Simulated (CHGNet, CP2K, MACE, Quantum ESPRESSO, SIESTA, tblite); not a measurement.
# Bulk modulus two ways: ZnTeH4N2 (P2_1) (96 atoms), QE, PBE

The cell holds 96 atoms (12 Zn, 12 Te, 48 H and 24 N). Recipe: ZnTeH4N2, space group P2_1, structure from the Crystallography Open Database, 3 x 2 x 1 conventional cells; positions as listed; bonds to H set to neutron lengths (C-H 1.089, N-H 1.015, O-H 0.983, B-H 1.19 Å) where the listed ones are shorter. Then the atoms were relaxed with MACE MP-0b3 medium in the fixed cell.

Calculated with Quantum ESPRESSO 7.5: PBE; plane waves, SSSP efficiency, 60/480 Ry; k-points Γ. The cell is scaled evenly by ±3 % in volume, with fractional positions held.

```
volume (Å³/atom)  energy less the middle row's (meV/atom)  pressure (GPa)
          12.753                                    5.563           3.347
          13.147                                    0.000           0.967
          13.542                                   -0.116          -1.078
```

**Question.** Find the bulk modulus at the middle volume from the pressures and from the energies, and check the printed pressure against the slope of the energy (1 meV/Å³ = 0.16022 GPa).

**Working.**

The step is h = 0.3944 Å³. From pressures: B = −V dP/dV = 13.147 × (3.347 − (-1.078)) / (2 × 0.3944) = 73.7 GPa.

From energies: B = V d²E/dV² = 13.147 × (5.563 + (-0.116)) / 0.3944² = 460.3 meV/Å³ = 73.8 GPa.

Slope: P = −dE/dV = −(-0.116 − (5.563)) / (2 × 0.3944) = 7.20 meV/Å³ = 1.15 GPa, against 0.97 GPa printed.

The two moduli agree within 0 %.

A central difference over ±3 % overstates P by about B(1 + B′)(0.03)²/6, some 0.06 GPa for B′ = 4. A stress printed at a finite cutoff holds the number of plane waves fixed and tends to come out low, which is the sign found here.

Limits: three points, a static cell at zero temperature, the cell shape held; the modulus is that at 1.0 GPa, not at zero pressure.

Wall times in the study that this comes from, which may hold more runs than are used here (ZnTeH4N2, 96 atoms), on shared hosts:

| program | run | level | k-mesh | hardware | runs | wall time |
| --- | --- | --- | --- | --- | --- | --- |
| Quantum ESPRESSO's pw.x | SCF | PBE | 1×1×1 | 4 MPI ranks of Arm Neoverse V2 | 3 | 2.9 to 3.3 min each |

[Logs are printed without paths, hosts, clocks, repeated set-up lines and the standing remarks that a program may print on its own settings, such as how far it seeks lower states.]

[Hosts, paths, dates, database ids (printed as entryN), source tags and the programs' standing remarks are cut or masked in the printed files.]
